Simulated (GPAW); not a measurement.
# Optical response of Ti2CCl2

Aim: the dielectric function of Ti2CCl2, and the optical constants that follow from it.

Program: GPAW 26.7.0. Level of theory: DFT, RPBE, plane-wave PAW (GPAW data sets), scalar-relativistic, RPA, optical limit. Results are calculated unless marked as measured.

### 1. The starting structure

Symmetry: P-3m1, No. 164, trigonal system. The conventional cell has a = 3.234 Å, b = 3.234 Å, c = 9.257 Å, α = 90.00°, β = 90.00°, γ = 120.00°. Nearest to Ti lie 3 C at 2.16 Å and 3 Cl at 2.52 Å. Nearest to Cl lie 3 Ti at 2.52 Å. Nearest to C lie 6 Ti at 2.16 Å. Farther neighbours and most contacts between anions are not listed.

Coordinates:

```cif
data_structure
_symmetry_space_group_name_H-M 'P-3m1'
_symmetry_Int_Tables_number 164
_cell_length_a 3.2338
_cell_length_b 3.2338
_cell_length_c 9.2570
_cell_angle_alpha 90.000
_cell_angle_beta 90.000
_cell_angle_gamma 120.000
_cell_volume 83.84
loop_
_atom_site_label
_atom_site_type_symbol
_atom_site_symmetry_multiplicity
_atom_site_Wyckoff_symbol
_atom_site_fract_x
_atom_site_fract_y
_atom_site_fract_z
_atom_site_occupancy
Ti1 Ti 2 d 0.66667 0.33333 0.38248 1
Cl1 Cl 2 d 0.66667 0.33333 0.79975 1
C1 C 1 b 0.00000 0.00000 0.50000 1
```

### 2. Ground state

First the ground state: is it a metal or has it a gap?

This step: DFT, RPBE, plane-wave PAW (GPAW data sets), scalar-relativistic, ground state (GPAW 26.7.0).

gs.py reads:

```python
from ase import Atoms
from ase.dft.bandgap import bandgap
from gpaw import GPAW, PW, FermiDirac

atoms = Atoms(['Ti', 'Ti', 'Cl', 'Cl', 'C'],
              cell=[[3.233795539312, -0.000000000029, 0.000000000000],
                    [-1.616897769631, 2.800549087704, 0.000000000000],
                    [0.000000000000, 0.000000000000, 9.257028000000]],
              scaled_positions=[[0.666666666667, 0.333333333333, 0.382477000000],
                                [0.333333333333, 0.666666666667, 0.617523000000],
                                [0.666666666667, 0.333333333333, 0.799748000000],
                                [0.333333333333, 0.666666666667, 0.200252000000],
                                [0.000000000000, 0.000000000000, 0.500000000000]],
              pbc=[True, True, True])
atoms.calc = GPAW(mode=PW(500), xc='RPBE', kpts={'size': (8, 8, 3), 'gamma': True},
                  occupations=FermiDirac(0.05), maxiter=150, txt='gs.txt')
print('energy (eV)', atoms.get_potential_energy())
print('Fermi level (eV)', atoms.calc.get_fermi_level())
print('valence electrons', atoms.calc.get_number_of_electrons())
print('gap (eV)', bandgap(atoms.calc, output=None)[0])
print('direct gap (eV)', bandgap(atoms.calc, direct=True, output=None)[0])
atoms.calc.write('gs.gpw')
```

Run with:

```
> OMP_NUM_THREADS=1 python gs.py
```

Numbers of over 12 decimals in the logs are rounded to 6 here.

Log:

```text
__  _  _
 | _ |_)|_||  |
 |__||  | ||/\| - 26.7.0

Versions:
  Python: 3.12.14
  ASE:    3.29.0
  Numpy:  2.5.5
  Scipy:  1.18.1
  Libxc:  7.0.0

Input parameters:
  mode=PW(ecut=500.0),
  kpts=MonkhorstPack(size=(8, 8, 3), gamma=True),
  maxiter=150,
  occupations=Occupations(name='fermi-dirac', width=0.05, fixmagmom=False),
  xc=XC(name='RPBE')

Diagonalizing LCAO Hamiltonian
Converting LCAO to pw mode

            Cl
         Ti

       C    Ti

         Cl

Atoms  # Å, Bohr magnetons
|   | symbol |        x |        y |        z |    initial magnetic moments |
| 0 |     Ti | 1.616898 | 0.933516 | 3.540600 | ( 0.0000,  0.0000,  0.0000) |
| 1 |     Ti | 0.000000 | 1.867033 | 5.716428 | ( 0.0000,  0.0000,  0.0000) |
| 2 |     Cl | 1.616898 | 0.933516 | 7.403290 | ( 0.0000,  0.0000,  0.0000) |
| 3 |     Cl | 0.000000 | 1.867033 | 1.853738 | ( 0.0000,  0.0000,  0.0000) |
| 4 |      C | 0.000000 | 0.000000 | 4.628514 | ( 0.0000,  0.0000,  0.0000) |

Unit cell  # Å
| periodic |         x |         y |        z |  lengths |     angles |
|      yes |  3.233796 | -0.000000 | 0.000000 | 3.233796 |  90.000000 |
|      yes | -1.616898 |  2.800549 | 0.000000 | 3.233796 |  90.000000 |
|      yes |  0.000000 |  0.000000 | 9.257028 | 9.257028 | 120.000000 |

Number of symmetries: 12
Symmetry operations  # r_c * U_cc + t_c -> r_c
|    | kind |            matrix            |
|  0 |  σ   |  1, 1, 0,  0,-1, 0,  0, 0, 1 |
|  1 |  S6  |  1, 1, 0, -1, 0, 0,  0, 0,-1 |
|  2 |  E   |  1, 0, 0,  0, 1, 0,  0, 0, 1 |
|  3 |  C2  |  1, 0, 0, -1,-1, 0,  0, 0,-1 |
|  4 |  C2  |  0, 1, 0,  1, 0, 0,  0, 0,-1 |
|  5 |  C3  |  0, 1, 0, -1,-1, 0,  0, 0, 1 |
|  6 |  S6  |  0,-1, 0,  1, 1, 0,  0, 0,-1 |
|  7 |  σ   |  0,-1, 0, -1, 0, 0,  0, 0, 1 |
|  8 |  σ   | -1, 0, 0,  1, 1, 0,  0, 0, 1 |
|  9 |  i   | -1, 0, 0,  0,-1, 0,  0, 0,-1 |
| 10 |  C3  | -1,-1, 0,  1, 0, 0,  0, 0, 1 |
| 11 |  C2  | -1,-1, 0,  0, 1, 0,  0, 0,-1 |

BZ-sampling:
  Number of BZ points: 192
  Number of IBZ points: 25

  Monkhorst-Pack size: [8, 8, 3]
  Monkhorst-Pack shift: [0.0625, 0.0625, 0.0]

K-points  # in reciprocal-cell coordinates
|     |                                coordinates |     weight |
|   0 | (  0.00000000,   0.00000000,   0.00000000) | 0.00520833 |
|   1 | (  0.00000000,   0.00000000,   0.33333333) | 0.01041667 |
|   2 | (  0.12500000,   0.00000000,  -0.33333333) | 0.03125000 |
|   3 | (  0.12500000,   0.00000000,   0.00000000) | 0.03125000 |
|   4 | (  0.12500000,   0.00000000,   0.33333333) | 0.03125000 |
|   5 | (  0.25000000,  -0.12500000,   0.00000000) | 0.03125000 |
|   6 | (  0.25000000,  -0.12500000,   0.33333333) | 0.06250000 |
|   7 | (  0.25000000,   0.00000000,  -0.33333333) | 0.03125000 |
|   8 | (  0.25000000,   0.00000000,   0.00000000) | 0.03125000 |
|   9 | (  0.25000000,   0.00000000,   0.33333333) | 0.03125000 |
| ... |                                            |            |
|  24 | (  0.50000000,   0.50000000,   0.33333333) | 0.03125000 |

Plane wave coefficients: 2148
Cutoff: 500.0 eV

Spin-components: 1 (collinear spins)
Bands:           30
Projectors:      27
Spin-degeneracy: 2
Datatype:        complex128

Parallelization:
  kpt:    1
  domain: 1
  band:   1

Density:
  Valence electrons: 42.0
  Components: 1
  Grid points: [18 18 48]
  Charge: 0.0  # |e|

Potential:
  Grid points: [18 18 48]

species:
  Ti:
    name:    Titanium
    id:
    Z:       22.0
    valence: 12
    core:    10
    charge:  0.0  # [|e|]
    compensation charges:
      type: gauss
      rc: 0.38  # [Å]
      lmax: 2
    cutoffs:
      filter: 2.23  # [Å]
      core: 1.02  # [Å]
    projectors
    | kind |    occ | energy [eV] | rcut [Å] |
    |   3s |  2.000 |     -62.726 |    1.270 |
    |   4s |  2.000 |      -4.420 |    1.270 |
    |   3p |  6.000 |     -38.898 |    1.058 |
    |   4p |  0.000 |      -1.472 |    1.058 |
    |   3d |  2.000 |      -4.207 |    1.058 |
    |    d |        |      23.004 |    1.058 |

    Using partial waves for Ti as LCAO basis

  Cl:
    name:    Chlorine
    id:
    Z:       17.0
    valence: 7
    core:    10
    charge:  0.0  # [|e|]
    compensation charges:
      type: gauss
      rc: 0.25  # [Å]
      lmax: 2
    cutoffs:
      filter: 1.40  # [Å]
      core: 1.49  # [Å]
    projectors
    | kind |    occ | energy [eV] | rcut [Å] |
    |   3s |  2.000 |     -20.687 |    0.794 |
    |   3p |  5.000 |      -8.572 |    0.794 |
    |    s |        |       6.524 |    0.794 |
    |    p |        |      18.639 |    0.794 |
    |    d |        |       0.000 |    0.794 |

    Using partial waves for Cl as LCAO basis

  C:
    name:    Carbon
    id:
    Z:       6.0
    valence: 4
    core:    2
    charge:  0.0  # [|e|]
    compensation charges:
      type: gauss
      rc: 0.20  # [Å]
      lmax: 2
    cutoffs:
      filter: 1.14  # [Å]
      core: 1.14  # [Å]
    projectors
    | kind |    occ | energy [eV] | rcut [Å] |
    |   2s |  2.000 |     -13.815 |    0.635 |
    |   2p |  2.000 |      -5.254 |    0.635 |
    |    s |        |      13.396 |    0.635 |
    |    p |        |      21.957 |    0.635 |
    |    d |        |       0.000 |    0.635 |

    Using partial waves for C as LCAO basis

Reference energy: -72604.763770  # eV

eigensolver:
  PPCG
  Converge bands: occupied
  niter=2

density mixing:
  MSR1-Mixer
  Pratt-step length: 0.05
  Maximum mixing coefficient: 0.75
  Old densities: 10
  SVD Regularization: 0.005
  Good broyden scale: 1.0
  Trust region scale: 1.0
  Backstep threshold: 4.0
  History deletion threshold: 6.0
  Fourier metric: weight=20.0, sigma=0.015

occupation numbers:
  Fermi-Dirac:
    width: 0.0500  # eV

poisson solver:
  ecut: 4000.0  # eV

xc functional:
  name: RPBE with 2 nearest neighbor stencil

convergence criteria:
- Maximum [total energy] change in last 3 cyles: 0.0005 eV / valence electron
- Maximum integral of absolute [dens]ity change: 0.0001 electrons / valence electron
- Maximum integral of absolute [eigenst]ate change: 4e-08 eV^2 / valence electron
maximum number of iterations: 150

SCF iterations
|iter     |      energy | eigst |  dens |
|iter:   1||  -35.639879 | +0.24 |       |
|iter:   2||  -33.950069 | -1.32 | -1.01 |
|iter:   3||  -31.113866 | -0.53 | -1.08 |
|iter:   4||  -31.072044 | -1.67 | -1.59 |
|iter:   5||  -31.050775 | -2.23 | -1.75 |
|iter:   6||  -31.059415 | -2.95 | -1.98 |
|iter:   7||  -31.059282c| -3.85 | -2.73 |
|iter:   8||  -31.059321c| -4.92 | -3.24 |
|iter:   9||  -31.059325c| -5.96 | -3.92 |
|iter:  10||  -31.059325c| -6.94 | -4.40c|
|iter:  11||  -31.059325c| -7.54c| -5.08c|

Converged in 11 steps
SCF loop duration: 27.827 s (2.530 s/step)
Energy contributions relative to reference atoms: (reference = -72604.763770)

Energy contributions:
  Kinetic:          34.819377
  Coulomb:         -36.186728
  Zero:              0.038726
  External:          0.000000
  Xc:              -29.719559
  Entropy:          -0.022282
  Spinorbit:         0.000000
  ----------------------------
  Free energy:     -31.070466
  Extrapolated:    -31.059325

dipole moment: (-3.215117, -5.568747, 0.000013)  # |e|*Ang

Fermi level: 6.865
Eigenvalues  # (at kpt = [0.000, 0.000, 0.000])
| band index |      eig [eV] | occ [0-2] |
|          0 |       -50.733 |     2.000 |
|        ... |               |           |
|         14 |         2.917 |     2.000 |
|         15 |         3.623 |     2.000 |
|         16 |         3.623 |     2.000 |
|         17 |         3.943 |     2.000 |
|         18 |         4.804 |     2.000 |
|         19 |         4.804 |     2.000 |
|         20 |         6.711 |     1.913 |
|         21 |         6.711 |     1.913 |
|         22 |         7.334 |     0.000 |
|         23 |         8.378 |     0.000 |
|         24 |         8.378 |     0.000 |
|         25 |         8.563 |     0.000 |
|         26 |         8.563 |     0.000 |
|         27 |         9.267 |     0.000 |
|         28 |        11.793 |     0.000 |
|         29 |        12.437 |     0.000 |

No gap
No difference between direct/indirect transitions

--- standard output ---
energy (eV) -31.059325
Fermi level (eV) 6.864844
valence electrons 42.0
gap (eV) 0.0
direct gap (eV) 0.0
```

It took 30 s on 1 thread of Arm Neoverse V2, shared host; peak memory 0.19 GiB.

This run has no spin polarisation, although Ti can carry a moment.

Numbers from this step:

| Quantity | Value |
| --- | --- |
| energy | -31.06 eV |
| Fermi energy | 6.865 eV |
| electrons | 42 |

There are states at the Fermi level within the smearing, so the occupations stay smeared and the carriers get a Drude term.

### 3. Bands for the response

At the fixed density, many empty bands are solved on the mesh of the response, since the spectrum sums over them.

This step: DFT, RPBE, plane-wave PAW (GPAW data sets), scalar-relativistic, bands at fixed density (GPAW 26.7.0).

nscf.py reads:

```python
from ase.dft.bandgap import bandgap
from gpaw import GPAW, FermiDirac

calc = GPAW('gs.gpw').fixed_density(kpts={'size': (12, 12, 6), 'gamma': True}, nbands=56, convergence={'bands': 50},
                                    occupations=FermiDirac(0.05), txt='nscf.txt')
print('gap (eV)', bandgap(calc, output=None)[0])
print('direct gap (eV)', bandgap(calc, direct=True, output=None)[0])
print('top band over the Fermi level (eV)', min(calc.get_eigenvalues(kpt=k)[49] for k in range(len(calc.get_ibz_k_points()))) - calc.get_fermi_level())
calc.write('full.gpw', mode='all')
```

Run with:

```
> OMP_NUM_THREADS=1 python nscf.py
```

Log:

```text
Diagonalizing LCAO Hamiltonian
Converting LCAO to pw mode
convergence criteria:
- Maximum integral of absolute [eigenst]ate change: 4e-08 eV^2 / valence electron
maximum number of iterations: 150

SCF iterations
|iter     |      energy | eigst |  dens |
|iter:   1||             | +2.82 |       |
|iter:   2||             | +1.82 |       |
|iter:   3||             | +0.77 |       |
|iter:   4||             | -0.26 |       |
|iter:   5||             | -1.18 |       |
|iter:   6||             | -2.16 |       |
|iter:   7||             | -3.02 |       |
|iter:   8||             | -3.94 |       |
|iter:   9||             | -4.76 |       |
|iter:  10||             | -5.63 |       |
|iter:  11||             | -6.42 |       |
|iter:  12||             | -7.16 |       |
|iter:  13||             | -7.63c|       |
SCF steps: 13
  __  _  _
 | _ |_)|_||  |
 |__||  | ||/\| - 26.7.0

Versions:
  Python: 3.12.14
  ASE:    3.29.0
  Numpy:  2.5.5
  Scipy:  1.18.1
  Libxc:  7.0.0

Input parameters:
  mode=PW(ecut=500.0),
  convergence={'bands': 50},
  gpts=array([18, 18, 48]),
  kpts=MonkhorstPack(size=(12, 12, 6), gamma=True),
  maxiter=150,
  nbands=56,
  occupations=Occupations(name='fermi-dirac', width=0.05, fixmagmom=False),
  parallel={},
  xc=XC(name='RPBE')

--- standard output ---
gap (eV) 0.0
direct gap (eV) 0.0
top band over the Fermi level (eV) 17.844058
```

Run time: 3.7 min. Hardware: 1 thread; peak memory 0.42 GiB.

(Continued in part 2 of 2.)

[Machine, clock and banner lines and Python warnings are left out of the logs.]

[Logs are printed without paths, hosts, clocks, repeated set-up lines and the standing remarks that a program may print on its own settings, such as how far it seeks lower states.]

[Hosts, paths, dates, database ids (printed as entryN), source tags and the programs' standing remarks are cut or masked in the printed files.]
